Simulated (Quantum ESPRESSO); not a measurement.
# Angle-resolved view of monolayer T-TaS2, part 7 of 13

Aim: the bands that angle-resolved photoemission would see on monolayer T-TaS2, and the vacuum level. The plain 1×1 cell leaves out the charge-density wave that the real sheet forms.

Quantum ESPRESSO 7.5; DFT, PBE, plane waves, ultrasoft GBRV pseudopotentials, scalar-relativistic (the session's first sound run).

So far, work function, upper face (eV): step 7 (planar potential and vacuum level) 5.01.

### 8. Bands by layer (continued)

A(k,E), middle over k along the path and E. Zero: Fermi level.

Ten even steps from '_' (0.01 eV⁻¹) to '@' (4.11 eV⁻¹), each cell a mean:
```
==..________::______..::--::......::::==--::....::::____..==
__::::..____..========--::--==::::::--..____________::::..__
______--==--::..__..__________..::..________--====::________
__..++======::__________________________--####********::____
::--________::--____________________--%%##--..____::==####::
@@++::__________--..____________==**==__________________::@@
__--++**==--::::::----______--++--______________________--..
________::--==----==**@@%%@@++..____________________..::____
______________________..--....::--::______________....______
______________________......______..----::..____....________
____________________..______....__________......____________
________________......________..::::......__________________
________________........__......______..____________________
____________..::..________________________........::....____
==--::..::::......::::..::..::::::::::......________....--==
__....==::____......--======--..____..__::--::::::::--::..__
__________::....::::__________::::..::::..__........__....__
--::..::::==++==..________________::--......__________....::
__........______::::..________::--::..::..______________..__
____________________::::::::::..________....________....____
____________________________________________......__________
____________________________________________________________
```
Columns: k along the path (Å⁻¹) from 0 to 2.96; rows upwards: E (eV) from -7.7 to 4.47.

Peaks of A(k,E) at the labelled points: for each region the eleven nearest the zero at most, each over 6 % of that point's highest, and the highest may be left out; weight and spread sum the levels within three half widths or 0.3 eV, so near peaks share levels. Peaks of the spectral function, the first 40 of 67 rows:

| point | weight on | E (eV) | A (1/eV) | weight near the peak | rms spread of levels (eV) |
| --- | --- | --- | --- | --- | --- |
| K | total | -5.48 | 10.83 | 6 | 0.083 |
| K | total | -5.32 | 17.24 | 6 | 0.083 |
| K | total | -3.66 | 17.31 | 6 | 0.079 |
| K | total | -3.52 | 11.2 | 6 | 0.079 |
| K | total | 1.4 | 10.03 | 6 | 0.1 |
| K | total | 1.6 | 16.89 | 6 | 0.1 |
| K | total | 4.38 | 15.9 | 4 | 0 |
| K | top | -5.48 | 3.222 | 1.691 | 0.085 |
| K | top | -5.32 | 4.667 | 1.691 | 0.085 |
| K | top | -3.66 | 4.886 | 1.866 | 0.082 |
| K | top | -3.52 | 3.962 | 1.866 | 0.082 |
| K | top | 1.6 | 2.616 | 0.758 | 0.075 |
| K | top | 4.38 | 2.907 | 0.731 | 0 |
| K | middle | -5.32 | 3.204 | 0.997 | 0.074 |
| K | middle | -3.68 | 4.615 | 1.252 | 0.045 |
| K | middle | 1.4 | 5.938 | 3.294 | 0.102 |
| K | middle | 1.6 | 8.837 | 3.294 | 0.102 |
| K | middle | 4.38 | 6.689 | 1.683 | 0 |
| Γ | total | -6.32 | 7.919 | 2 | 0 |
| Γ | total | -3.88 | 15.98 | 4 | 0 |
| Γ | total | -2.7 | 7.975 | 2 | 0 |
| Γ | total | -0.78 | 16.11 | 4 | 0 |
| Γ | total | 0.1 | 16.79 | 6 | 0.117 |
| Γ | total | 0.34 | 9.588 | 6 | 0.117 |
| Γ | total | 3.98 | 16.95 | 6 | 0.11 |
| Γ | total | 4.22 | 10.06 | 6 | 0.11 |
| Γ | top | -6.32 | 1.872 | 0.473 | 0 |
| Γ | top | -3.88 | 2.575 | 0.642 | 0 |
| Γ | top | -2.7 | 2.314 | 0.583 | 0 |
| Γ | top | -0.78 | 5.761 | 1.443 | 0 |
| Γ | top | 0.1 | 1.244 | 0.68 | 0.121 |
| Γ | top | 0.34 | 1.809 | 0.68 | 0.121 |
| Γ | top | 3.98 | 4.778 | 1.677 | 0.109 |
| Γ | top | 4.22 | 2.773 | 1.677 | 0.109 |
| Γ | middle | -6.32 | 3.398 | 0.859 | 0 |
| Γ | middle | -3.88 | 6.773 | 1.698 | 0 |
| Γ | middle | -2.7 | 1.242 | 0.305 | 0 |
| Γ | middle | -0.78 | 0.888 | 0.198 | 0 |
| Γ | middle | 0.1 | 10.09 | 3.065 | 0.097 |
| Γ | middle | 0.34 | 3.269 | 3.065 | 0.097 |

States with weight above 0.08 nearest the zero at K of the zone, within the window kept, -6.8 to 4.5 eV (levels that the program groups as degenerate share a row):

| E (eV) | weight, total | weight, top | weight, middle | spin |
| --- | --- | --- | --- | --- |
| -3.67 | 2.00 | 0.54 | 0.58 | down |
| -3.67 | 2.00 | 0.54 | 0.58 | up |
| -3.50 | 1.00 | 0.39 | 0.05 | down |
| -3.50 | 1.00 | 0.39 | 0.05 | up |
| 1.39 | 1.00 | 0.06 | 0.61 | up |
| 1.40 | 1.00 | 0.06 | 0.61 | down |
| 1.61 | 2.00 | 0.32 | 1.03 | up |
| 1.61 | 2.00 | 0.32 | 1.03 | down |
| 4.38 | 2.00 | 0.37 | 0.84 | down |
| 4.38 | 2.00 | 0.37 | 0.84 | up |

States with weight above 0.08 nearest the zero at Γ of the zone, within the window kept, -6.8 to 4.5 eV (levels that the program groups as degenerate share a row):

| E (eV) | weight, total | weight, top | weight, middle | spin |
| --- | --- | --- | --- | --- |
| -3.88 | 2.00 | 0.32 | 0.85 | up |
| -3.88 | 2.00 | 0.32 | 0.85 | down |
| -2.71 | 1.00 | 0.29 | 0.15 | up |
| -2.71 | 1.00 | 0.29 | 0.15 | down |
| -0.78 | 2.00 | 0.72 | 0.10 | down |
| -0.78 | 2.00 | 0.72 | 0.10 | up |
| 0.09 | 2.00 | 0.13 | 1.24 | up |
| 0.10 | 2.00 | 0.13 | 1.24 | down |
| 0.34 | 1.00 | 0.21 | 0.29 | up |
| 0.34 | 1.00 | 0.21 | 0.29 | down |

States with weight above 0.08 nearest the zero at M of the zone, within the window kept, -6.8 to 4.5 eV (levels that the program groups as degenerate share a row):

| E (eV) | weight, total | weight, top | weight, middle | spin |
| --- | --- | --- | --- | --- |
| -2.89 | 1.00 | 0.30 | 0.20 | up |
| -2.88 | 1.00 | 0.30 | 0.20 | down |
| -2.00 | 1.00 | 0.35 | 0.08 | down |
| -2.00 | 1.00 | 0.35 | 0.08 | up |
| -1.16 | 1.00 | 0.20 | 0.34 | up |
| -1.16 | 1.00 | 0.20 | 0.34 | down |
| 2.50 | 1.00 | 0.01 | 0.85 | up |
| 2.50 | 1.00 | 0.01 | 0.85 | down |
| 3.07 | 1.00 | 0.04 | 0.68 | up |
| 3.07 | 1.00 | 0.04 | 0.68 | down |

Wall times in the study that this comes from, which may hold more runs than are used here (Quantum ESPRESSO's pw.x, PBE, spin-polarised, TaS2, 3 atoms, cutoff 544.2 eV), all on 4 MPI ranks of Intel Xeon Platinum 8259CL at 2.50GHz (Skylake/Cascade Lake), shared host:

| run | k-mesh | wall time |
| --- | --- | --- |
| SCF | 12×12×1 | 58 s |
| bands at fixed density | – | 61 s |

Each time is that of one step. Some steps read the files of earlier runs, which need not all be listed here.

(Continued in part 8 of 13.)

[Logs are printed without paths, hosts, clocks, repeated set-up lines and the standing remarks that a program may print on its own settings, such as how far it seeks lower states.]

[Hosts, paths, dates, database ids (printed as entryN), source tags and the programs' standing remarks are cut or masked in the printed files.]

[Maps of the electrostatic potential energy from the unnamed code leave out the sawtooth potential of an applied field or a dipole correction, so their vacuum need not be flat; work functions include it.]
